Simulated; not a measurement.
**The vacancy V_N in GaN (F-43m) at charge −1**

Aim: the structure, spin and electronic states of V_N in GaN (F-43m) with charge −1. The model is a cell of 36 host atoms with 1 N taken out.

Calculated with an electronic-structure code; plane-wave PAW DFT, r2SCAN; relaxation and single points of a defect supercell at fixed charge in a uniform background.

### 1. Set-up

The cell holds 35 atoms: 18 Ga and 17 N. Cell: a = 6.361 Å, b = 9.542 Å, c = 9.542 Å, α = 60.0°, β = 60.0°, γ = 60.0°. It derives from GaN (space group F-43m). Nearest the centre at fractional (0.625, 0.417, 0.417): Ga28 at 1.95 Å, Ga32 at 1.95 Å, Ga9 at 1.95 Å, Ga27 at 1.95 Å, N33 at 3.18 Å, N29 at 3.18 Å, N10 at 3.18 Å, N8 at 3.18 Å. The cell carries charge −1.

Coordinates:

```xyz
35
Lattice="0.0000 4.4982 4.4982 6.7473 0.0000 6.7473 6.7473 6.7473 0.0000" Properties=species:S:1:pos:R:3 pbc="T T T"
Ga    0.0000    0.0000    0.0000
N     1.1245    1.1245    1.1245
Ga    2.2491    2.2491    0.0000
N     3.3736    3.3736    1.1245
Ga    4.4982    4.4982    0.0000
N     5.6227    5.6227    1.1245
Ga    2.2491    0.0000    2.2491
N     3.3736    1.1245    3.3736
Ga    4.4982    2.2491    2.2491
N     5.6227    3.3736    3.3736
Ga    6.7473    4.4982    2.2491
N     7.8718    5.6227    3.3736
Ga    4.4982    0.0000    4.4982
N     5.6227    1.1245    5.6227
Ga    6.7473    2.2491    4.4982
N     7.8718    3.3736    5.6227
Ga    8.9964    4.4982    4.4982
N    10.1209    5.6227    5.6227
Ga    0.0000    2.2491    2.2491
N     1.1245    3.3736    3.3736
Ga    2.2491    4.4982    2.2491
N     3.3736    5.6227    3.3736
Ga    4.4982    6.7473    2.2491
N     5.6227    7.8718    3.3736
Ga    2.2491    2.2491    4.4982
N     3.3736    3.3736    5.6227
Ga    4.4982    4.4982    4.4982
Ga    6.7473    6.7473    4.4982
N     7.8718    7.8718    5.6227
Ga    4.4982    2.2491    6.7473
N     5.6227    3.3736    7.8718
Ga    6.7473    4.4982    6.7473
N     7.8718    5.6227    7.8718
Ga    8.9964    6.7473    6.7473
N    10.1209    7.8718    7.8718
```

Screening for the image-charge correction: ε∞ = 6.00, ε0 = 10.56, computed on the host (DFPT, PBEsol, on the r2SCAN cell), and a cell off the functional's own equilibrium shifts the ionic part.

The cell's shortest repeat is 6.4 Å.

### 2. Relaxation, r2SCAN

Random displacements of about 0.05 Å break the site symmetry at the start, so that the relaxation can reach a distorted minimum if there is one. Forces are taken at one point at (¼, ¼, ¼). The cell holds 1 electron more than the neutral one, with a uniform background that keeps it neutral on the whole.

qm1.relax/input.yaml reads:

```yaml
crystal:
  lattice:
    - [0.0, 4.49819389, 4.49819389]
    - [6.74729083, 0.0, 6.74729083]
    - [6.74729083, 6.74729083, 0.0]
  atoms:
    - { symbol: Ga, position: [0.0, 0.0, 0.0] }
    - { symbol: "N", position: [0.125, 0.08333333, 0.08333333] }
    - { symbol: Ga, position: [0.0, 0.0, 0.33333333] }
    - { symbol: "N", position: [0.125, 0.08333333, 0.41666667] }
    - { symbol: Ga, position: [0.0, 0.0, 0.66666667] }
    - { symbol: "N", position: [0.125, 0.08333333, 0.75] }
    - { symbol: Ga, position: [0.0, 0.33333333, 0.0] }
    - { symbol: "N", position: [0.125, 0.41666667, 0.08333333] }
    - { symbol: Ga, position: [0.0, 0.33333333, 0.33333333] }
    - { symbol: "N", position: [0.125, 0.41666667, 0.41666667] }
    - { symbol: Ga, position: [0.0, 0.33333333, 0.66666667] }
    - { symbol: "N", position: [0.125, 0.41666667, 0.75] }
    - { symbol: Ga, position: [0.0, 0.66666667, 0.0] }
    - { symbol: "N", position: [0.125, 0.75, 0.08333333] }
    - { symbol: Ga, position: [0.0, 0.66666667, 0.33333333] }
    - { symbol: "N", position: [0.125, 0.75, 0.41666667] }
    - { symbol: Ga, position: [0.0, 0.66666667, 0.66666667] }
    - { symbol: "N", position: [0.125, 0.75, 0.75] }
    - { symbol: Ga, position: [0.5, 0.0, 0.0] }
    - { symbol: "N", position: [0.625, 0.08333333, 0.08333333] }
    - { symbol: Ga, position: [0.5, 0.0, 0.33333333] }
    - { symbol: "N", position: [0.625, 0.08333333, 0.41666667] }
    - { symbol: Ga, position: [0.5, 0.0, 0.66666667] }
    - { symbol: "N", position: [0.625, 0.08333333, 0.75] }
    - { symbol: Ga, position: [0.5, 0.33333333, 0.0] }
    - { symbol: "N", position: [0.625, 0.41666667, 0.08333333] }
    - { symbol: Ga, position: [0.5, 0.33333333, 0.33333333] }
    - { symbol: Ga, position: [0.5, 0.33333333, 0.66666667] }
    - { symbol: "N", position: [0.625, 0.41666667, 0.75] }
    - { symbol: Ga, position: [0.5, 0.66666667, 0.0] }
    - { symbol: "N", position: [0.625, 0.75, 0.08333333] }
    - { symbol: Ga, position: [0.5, 0.66666667, 0.33333333] }
    - { symbol: "N", position: [0.625, 0.75, 0.41666667] }
    - { symbol: Ga, position: [0.5, 0.66666667, 0.66666667] }
    - { symbol: "N", position: [0.625, 0.75, 0.75] }
  host:
    repeats: [2, 3, 3]
    atoms:
      - { symbol: Ga, position: [0.0, 0.0, 0.0] }
      - { symbol: "N", position: [0.25, 0.25, 0.25] }
total_charge: -1
basis:
  ecutwfc: 500
  xc_grid: 2
hamiltonian:
  xc: r2scan
  pseudopotentials: { kind: paw, paw: { folder: soft_1 } }
kpoints:
  mp_grid: { grid: [1, 1, 1], shift: [0.25, 0.25, 0.25] }
scf:
  occupations: { method: fixed }
  max_iter: 100
output:
  forces: true
  charged_corrections:
    epsilon: 6.0
    static_epsilon: 10.56
    defect_position: [0.625, 0.416667, 0.416667]
relax:
  f_tol: 0.02
  max_steps: 80
  random_displacement: { amplitude: 0.05, seed: 2851 }
checkpoint:
  write: "../qm1.relax.run"
  compress: false
  write_wavefunctions: true
  write_every: 100000
```

Started as:

```
> dft run input.yaml --threads 4 --pin off --max-ram 7536MiB --backend cpu --events-out ev --progress --plain --runs-dir out
```

Numbers of over 12 decimals in the logs are rounded to 6 here.

Log:

```text
[... repeated set-up lines and file paths are left out, and long positions are rounded to six places ...]
Engine: dft, aarch64-unknown-linux-gnu
Pseudopotentials: kind: paw
Pseudopotential: Ga, paw, valence charge 13, recommended cutoff 500 eV (meta_gga), soft_1/Ga.paw
Pseudopotential: N, paw, valence charge 5, recommended cutoff 500 eV (meta_gga), soft_1/N.paw
Functional definition: r2SCAN
  parameter k0 = 0.174
  parameter k1 = 0.065
  parameter a1 = 4.9479
  exchange = r2scan_x(k0 = k0, k1 = k1, a1 = a1)
  correlation = r2scan_c
Crystal: 35 atoms, lattice volume = 409.569 Å³
Basis set: ecut = 500 eV, 10411 PW (Γ), exchange–correlation on 96×144×144 points (8 copies of the dense FFT grid, shifted against one another)
Bands: 195, of which v1, the nominal top of the filled ones, is band 160 counted from 1 (159 counted from 0)
Symmetry: 1 space group operations
k-points: 1
Non-local potential: Ga, projectors of the file, l = 0: 2, l = 1: 2, l = 2: 3, l = 3: 1
Non-local potential: N, projectors of the file, l = 0: 2, l = 1: 2, l = 2: 1
PAW form: soft (Blöchl's): semilocal exchange-correlation on the pseudo side does not see the compensation charge
PAW frozen core: Ga, regenerated for the run's functional (the file was generated under x = pbe(κ = 0.804, μ = 0.219515), c = pbe(β = 0.066725))
PAW frozen core: N, regenerated for the run's functional (the file was generated under x = pbe(κ = 0.804, μ = 0.219515), c = pbe(β = 0.066725))
PAW one-centre angular grid: Ga, 590 points (default); XC on 160 Gauss nodes
PAW one-centre angular grid: N, 302 points (default); XC on 160 Gauss nodes
Initial density: superposition of atomic densities (chi_scale 0.1, normalization cell, long waves kept (reshape's long-wave potential 0.25 eV rms))
Initial wavefunctions: pseudopotential atomic-orbital guess
Functional: x = r2scan, c = r2scan; τ floored in thin density (d = 2e-4 eV/Å³)
SCF iter   1: F=—  HF=-74777.970270 eV  |F-HF|=—  |Δ(HF+E_count)|=         —  Δρ=1.02e-1  dr2=3.81e1  dr2_τ=4.83e0  ethr=3.10e-3  ⟨swp⟩=4.0  Hψ=512  notcnv=0  defer=32
preconditioner: auto → Resta (q_TF=auto, 2.618 Å⁻¹)  ε∞=4.6  [insulator: Δε(μ)=0.294 eV  Ē_g=17.382 eV  n_scr=120 (ndim 8)  ℏωp=32.8 eV  f_vac=0.000  ε∞_Penn≈4.6]
SCF iter   2: F=—  HF=-74771.223069 eV  |F-HF|=—  |Δ(HF+E_count)|=    6.75e0  Δρ=4.68e-2  dr2=5.48e0  dr2_τ=6.13e-1  ethr=3.10e-3  ⟨swp⟩=2.0  Hψ=378  notcnv=0  defer=32
SCF iter   3: F=—  HF=-74772.019022 eV  |F-HF|=—  |Δ(HF+E_count)|=   7.96e-1  Δρ=1.69e-2  dr2=8.86e-1  dr2_τ=6.18e-2  ethr=1.71e-3  ⟨swp⟩=3.0  Hψ=220  notcnv=0  defer=32
SCF iter   4: F=—  HF=-74772.047070 eV  |F-HF|=—  |Δ(HF+E_count)|=   2.80e-2  Δρ=5.10e-3  dr2=1.91e-1  dr2_τ=7.17e-3  ethr=2.77e-4  ⟨swp⟩=2.0  Hψ=244  notcnv=0  defer=33
SCF iter   5: F=—  HF=-74772.032415 eV  |F-HF|=—  |Δ(HF+E_count)|=   1.47e-2  Δρ=2.37e-3  dr2=2.24e-2  dr2_τ=1.12e-3  ethr=5.98e-5  ⟨swp⟩=3.0  Hψ=311  notcnv=0  defer=33
SCF iter   6: F=—  HF=-74772.039114 eV  |F-HF|=—  |Δ(HF+E_count)|=   6.70e-3  Δρ=1.18e-3  dr2=5.67e-3  dr2_τ=4.50e-4  ethr=6.99e-6  ⟨swp⟩=2.0  Hψ=312  notcnv=0  defer=33
SCF iter   7: F=—  HF=-74772.038369 eV  |F-HF|=—  |Δ(HF+E_count)|=   7.45e-4  Δρ=2.44e-4  dr2=2.84e-4  dr2_τ=1.76e-5  ethr=1.77e-6  ⟨swp⟩=2.0  Hψ=343  notcnv=0  defer=33
SCF iter   8: F=—  HF=-74772.038307 eV  |F-HF|=—  |Δ(HF+E_count)|=   6.16e-5  Δρ=7.45e-5  dr2=1.66e-5  dr2_τ=8.93e-7  ethr=8.87e-8  ⟨swp⟩=2.0  Hψ=322  notcnv=0  defer=33
SCF iter   9: F=-74772.038333 eV  HF=-74772.038335 eV  |F-HF|=2.40e-6  |Δ(HF+E_count)|=   2.84e-5  Δρ=3.61e-5  dr2=7.11e-6  dr2_τ=2.19e-7  ethr=3.12e-9  ⟨swp⟩=4.0  Hψ=662  notcnv=0
SCF 1 converged in 9 iterations: F = -74772.038333 eV  dr2 = 7.11e-6
  greatest PAW one-centre occupation: 0.994 electrons in one spin orbital (limit 2), on the Ga atom at site 6 (counted from 0), in its partial waves of l = 2
relax step   1: F+E_penalty+E_count = -74772.03833309 eV  Δ(F+E_penalty+E_count) = +0.000e0 eV  max|allowed force component| = 1.668e0 eV/Å  Δτ_max = 0.0000 Å  (9 SCF iters, dr2 threshold 1.00e-5 eV, accepted)
[... the SCF cycles and remarks between the steps are left out from here to the last step ...]
relax step   2: F+E_penalty+E_count = -74773.05489478 eV  Δ(F+E_penalty+E_count) = -1.017e0 eV  max|allowed force component| = 1.066e0 eV/Å  Δτ_max = 0.1237 Å  (6 SCF iters, dr2 threshold 1.00e-4 eV, accepted)
relax step   3: F+E_penalty+E_count = -74773.50834101 eV  Δ(F+E_penalty+E_count) = -4.534e-1 eV  max|allowed force component| = 6.400e-1 eV/Å  Δτ_max = 0.1276 Å  (6 SCF iters, dr2 threshold 7.11e-5 eV, accepted)
relax step   4: F+E_penalty+E_count = -74773.70703579 eV  Δ(F+E_penalty+E_count) = -1.987e-1 eV  max|allowed force component| = 5.621e-1 eV/Å  Δτ_max = 0.0959 Å  (6 SCF iters, dr2 threshold 1.00e-4 eV, accepted)
relax step   5: F+E_penalty+E_count = -74773.68790586 eV  Δ(F+E_penalty+E_count) = +1.913e-2 eV  max|allowed force component| = 6.483e-1 eV/Å  Δτ_max = 0.1950 Å  (6 SCF iters, dr2 threshold 1.00e-4 eV, rejected (line search))
relax step   6: F+E_penalty+E_count = -74773.83501526 eV  Δ(F+E_penalty+E_count) = -1.280e-1 eV  max|allowed force component| = 2.525e-1 eV/Å  Δτ_max = 0.0975 Å  (9 SCF iters, accepted)
relax step   7: F+E_penalty+E_count = -74773.85451253 eV  Δ(F+E_penalty+E_count) = -1.950e-2 eV  max|allowed force component| = 9.480e-2 eV/Å  Δτ_max = 0.0291 Å  (6 SCF iters, dr2 threshold 1.29e-5 eV, accepted)
relax step   8: F+E_penalty+E_count = -74773.85679995 eV  Δ(F+E_penalty+E_count) = -2.287e-3 eV  max|allowed force component| = 3.769e-2 eV/Å  Δτ_max = 0.0117 Å  (6 SCF iters, dr2 threshold 1.27e-6 eV, accepted)
SCF iter   1: F=—  HF=-74773.856764 eV  |F-HF|=—  |Δ(HF+E_count)|=         —  Δρ=4.14e-4  dr2=2.99e-4  dr2_τ=6.96e-4  ethr=8.29e-7  ⟨swp⟩=4.0  Hψ=447  notcnv=0  defer=33
SCF iter   2: F=—  HF=-74773.857201 eV  |F-HF|=—  |Δ(HF+E_count)|=   4.37e-4  Δρ=2.14e-4  dr2=6.59e-5  dr2_τ=1.41e-6  ethr=9.35e-8  ⟨swp⟩=2.0  Hψ=376  notcnv=0  defer=33
SCF iter   3: F=—  HF=-74773.857202 eV  |F-HF|=—  |Δ(HF+E_count)|=   2.93e-7  Δρ=4.44e-5  dr2=6.94e-6  dr2_τ=5.32e-7  ethr=2.06e-8  ⟨swp⟩=2.0  Hψ=256  notcnv=0  defer=31
SCF iter   4: F=—  HF=-74773.857204 eV  |F-HF|=—  |Δ(HF+E_count)|=   1.91e-6  Δρ=1.92e-5  dr2=1.34e-6  dr2_τ=1.72e-7  ethr=2.17e-9  ⟨swp⟩=2.0  Hψ=324  notcnv=0  defer=31
SCF iter   5: F=—  HF=-74773.857204 eV  |F-HF|=—  |Δ(HF+E_count)|=   6.09e-8  Δρ=6.35e-6  dr2=1.88e-7  dr2_τ=5.68e-9  ethr=4.20e-10  ⟨swp⟩=2.0  Hψ=324  notcnv=0  defer=31
SCF iter   6: F=-74773.857204 eV  HF=-74773.857204 eV  |F-HF|=2.09e-8  |Δ(HF+E_count)|=   1.71e-8  Δρ=2.41e-6  dr2=2.25e-8  dr2_τ=2.03e-9  ethr=3.13e-11  ⟨swp⟩=4.0  Hψ=658  notcnv=0
SCF 9 converged in 6 iterations: F = -74773.857204 eV  dr2 = 2.25e-8
relax step   9: F+E_penalty+E_count = -74773.85720355 eV  Δ(F+E_penalty+E_count) = -4.036e-4 eV  max|allowed force component| = 1.115e-2 eV/Å  Δτ_max = 0.0039 Å  (6 SCF iters, accepted)
NSCF: frozen V_eff on 1 k-points
the band table was solved once a step of the walk had ended and its energy, with any forces and stress, was formed, with the checks that follow a solve (831 applications of the Hamiltonian). They found nothing against the state; [...]
iter 1 solved again at ethr=7.03e-12 eV; its pass at ethr=3.10e-3 eV (dr2=2.25e-8 eV) is discarded
SCF iter   1: F=—  HF=-74773.857204 eV  |F-HF|=—  |Δ(HF+E_count)|=         —  Δρ=2.41e-6  dr2=2.25e-8  dr2_τ=2.03e-9  ethr=7.03e-12  ⟨swp⟩=1.0  Hψ=544  notcnv=0
SCF iter   2: F=-74773.857204 eV  HF=-74773.857204 eV  |F-HF|=1.83e-9  |Δ(HF+E_count)|=   4.67e-9  Δρ=1.03e-6  dr2=4.65e-9  dr2_τ=3.51e-10  ethr=7.02e-12  ⟨swp⟩=4.0  Hψ=529  notcnv=0
SCF 10 converged in 2 iterations: F = -74773.857204 eV  dr2 = 4.65e-9
NSCF: frozen V_eff on 1 k-points
the band table was solved once a step of the walk had ended and its energy, with any forces and stress, was formed, with the checks that follow a solve (604 applications of the Hamiltonian). They found nothing against the state; [...]
SCF converged after 2 iterations
Free energy (F): -74773.857204 eV
Harris-Foulkes:  -74773.857204 eV  (|F-HF|=1.83e-9)
Internal energy: -74773.857204 eV  (E = F + TS)
E sigma→0 (E₀):  -74773.857204 eV
Fermi energy:    11.328514 eV
--- Per-component energies (eV) ---
  E_band       = -335.091442
  E_kinetic    = 4207.961676
  E_local      = -25445.981861  (includes V_loc(G=0)·N_el)
  E_nonlocal   = -996.936319
  E_hartree    = 16153.747430
  E_xc         = -2035.209078
  E_vxc        = -2450.021951  (∫ρ·V_xc dr)
  E_paw        = -38401.563756  (= ΣΔE_a)
  E_vpaw       = -8091.453157  (= ΣTr[D̂ρ^β])
  E_aug_tail   = 0.000443  (compensation charges beyond the density's cutoff)
  E_vtau       = 133.845186  (kinetic-family band-sum trace: ∫τ·v_τ [+ j·A + Jᵃ·Aᵃ] dr)
  E_ewald      = -28243.617960
  E_core_change = -12.257778  (= ΣΔE_core)
  E_smearing   = -0.000000  (= −TS)
  E_closure    = -0.000000  (closes the sum)
  E_deformation_potential = -17.819327  (in the stress; not in F)
  Σ components = -74773.857204   (vs F -74773.857204, Δ=0.00e0)
--- Forces (eV/Å), atoms counted from 1 ---
  atom   1  Ga    -0.00201988    -0.00259687     0.00079767
  atom   2  N     -0.00521972    -0.00319717     0.00147890
  atom   3  Ga     0.00112701     0.00262572     0.00188964
  atom   4  N      0.00386151    -0.00304833    -0.00386411
  atom   5  Ga    -0.00412848     0.00243572     0.00154691
  atom   6  N      0.00340947     0.00226976    -0.00269542
  atom   7  Ga    -0.00267807     0.00007957    -0.00697650
  atom   8  N      0.00001710     0.00065834     0.00212977
  atom   9  Ga    -0.00339172     0.00485087     0.00287451
  atom  10  N      0.00307621    -0.00099043    -0.00030342
  atom  11  Ga    -0.00025069     0.00300708    -0.00276922
  atom  12  N     -0.00032420    -0.00054155     0.00585499
  atom  13  Ga     0.00042708    -0.00445313     0.00664147
  atom  14  N      0.00103771     0.00481052     0.00226237
  atom  15  Ga     0.00334028    -0.00507571     0.00059465
  atom  16  N     -0.00230486    -0.00151739    -0.00344982
  atom  17  Ga     0.00501614     0.00179266    -0.00191196
  atom  18  N     -0.00041223     0.00083012    -0.00132519
  atom  19  Ga    -0.00196052     0.00307629    -0.00039582
  atom  20  N     -0.00273790    -0.00231600     0.00340364
  atom  21  Ga     0.00086910    -0.00002569    -0.00065536
  atom  22  N     -0.00581286     0.00662191    -0.00112689
  atom  23  Ga    -0.00294185    -0.00055369    -0.00289909
  atom  24  N      0.00310446     0.00232216     0.00204020
  atom  25  Ga     0.00195093     0.00474316    -0.00251548
  atom  26  N     -0.00384563     0.00238329     0.00168632
  atom  27  Ga    -0.00051210    -0.00492338    -0.00311787
  atom  28  Ga     0.00813379    -0.00141876    -0.01115802
  atom  29  N     -0.00579503    -0.00080026     0.00010126
  atom  30  Ga    -0.00267816    -0.00610330     0.00480998
  atom  31  N      0.00305713    -0.00239469    -0.00162306
  atom  32  Ga     0.00286123    -0.00515577     0.00394407
  atom  33  N     -0.00354012     0.00165193     0.00333077
  atom  34  Ga     0.00580170    -0.00055087    -0.00074151
  atom  35  N      0.00272330     0.00128850     0.00166265
  max |Σ_I F_I| component: 7.40e-4 eV/Å
--- Charged-cell corrections in eV (Makov–Payne, q = -1.000 e, ε = 10.560) ---
  F (periodic)     = -74773.857204  (uncorrected; the corrections below are reported, never added to it)
  E_corr1          = +0.257460  (monopole, q²α_M/2εL)
  F Makov-Payne    = -74773.599744  (F + E_corr1; no measured alignment; for a localised charge, not one spread in a band: unchecked)
  no potential alignment in this run, which stands beside a crystal: run the host's input off dft write-host-input, and read the two finished runs by dft place-levels (neither reads a slab, a wire or a sheet, whose cell leaves a vacuum)
--- Band table (eV) ---
  k-point 0: bands = ["-7.3351", "-6.7621", "-6.7353", "-6.6973", [... 187 left out ...] "18.2240", "18.4242", "18.6589", "18.9340"]
--- Relaxed structure (9 steps of the walk, 8 accepted, 0 SCFs on fresh bases) ---
  F+E_penalty+E_count = -74773.85720355 eV   max|allowed force component| = 1.115e-2 eV/Å
  atoms:
    - { symbol: Ga, position: [0.001554, 0.000522, -0.000459] }
    - { symbol: N, position: [0.126440, 0.085314, 0.081897] }
    - { symbol: Ga, position: [-0.005192, 0.006831, 0.332371] }
    - { symbol: N, position: [0.135016, 0.073919, 0.420379] }
    - { symbol: Ga, position: [0.004022, -0.006453, 0.669433] }
    - { symbol: N, position: [0.126930, 0.082227, 0.750361] }
    - { symbol: Ga, position: [0.009892, 0.335215, -0.004721] }
    - { symbol: N, position: [0.110812, 0.412301, 0.100957] }
    - { symbol: Ga, position: [-0.029363, 0.324591, 0.369492] }
    - { symbol: N, position: [0.120472, 0.419617, 0.420172] }
    - { symbol: Ga, position: [0.006033, 0.334061, 0.668264] }
    - { symbol: N, position: [0.155486, 0.414032, 0.740073] }
    - { symbol: Ga, position: [-0.001811, 0.662321, 0.004258] }
    - { symbol: N, position: [0.124385, 0.750559, 0.082164] }
    - { symbol: Ga, position: [-0.013732, 0.666598, 0.333730] }
    - { symbol: N, position: [0.100073, 0.759963, 0.415103] }
    - { symbol: Ga, position: [0.003774, 0.664759, 0.662815] }
    - { symbol: N, position: [0.125471, 0.744087, 0.753445] }
    - { symbol: Ga, position: [0.500253, 0.001403, 0.000132] }
    - { symbol: N, position: [0.626164, 0.083056, 0.085144] }
    - { symbol: Ga, position: [0.502720, -0.001217, 0.334388] }
    - { symbol: N, position: [0.621856, 0.100614, 0.411428] }
    - { symbol: Ga, position: [0.502582, 0.003351, 0.661132] }
    - { symbol: N, position: [0.628595, 0.076329, 0.752750] }
    - { symbol: Ga, position: [0.491164, 0.333358, 0.009285] }
    - { symbol: N, position: [0.635989, 0.420634, 0.073034] }
    - { symbol: Ga, position: [0.489235, 0.370599, 0.326724] }
    - { symbol: Ga, position: [0.555655, 0.326425, 0.644892] }
    - { symbol: N, position: [0.626029, 0.414134, 0.758706] }
    - { symbol: Ga, position: [0.501804, 0.669624, -0.007664] }
    - { symbol: N, position: [0.625810, 0.754195, 0.075992] }
    - { symbol: Ga, position: [0.477806, 0.652364, 0.326286] }
    - { symbol: N, position: [0.610247, 0.741809, 0.413292] }
    - { symbol: Ga, position: [0.499899, 0.662472, 0.663668] }
    - { symbol: N, position: [0.625582, 0.751824, 0.742210] }
```

Wall time 70 s (4 threads of Arm Neoverse V1, shared host); peak memory 1 GiB.

[end of part 1 of 2]

[Logs are printed without paths, hosts, clocks, repeated set-up lines and the standing remarks that a program may print on its own settings, such as how far it seeks lower states.]

[Hosts, paths, dates, database ids (printed as entryN), source tags and the programs' standing remarks are cut or masked in the printed files.]

[A defect's name tells the site on which it was built; relaxed atoms can leave that site.]

[For some hosts the program warned that the k-mesh of the response run may be too coarse for force constants and the static dielectric constant; such warnings are not shown here.]
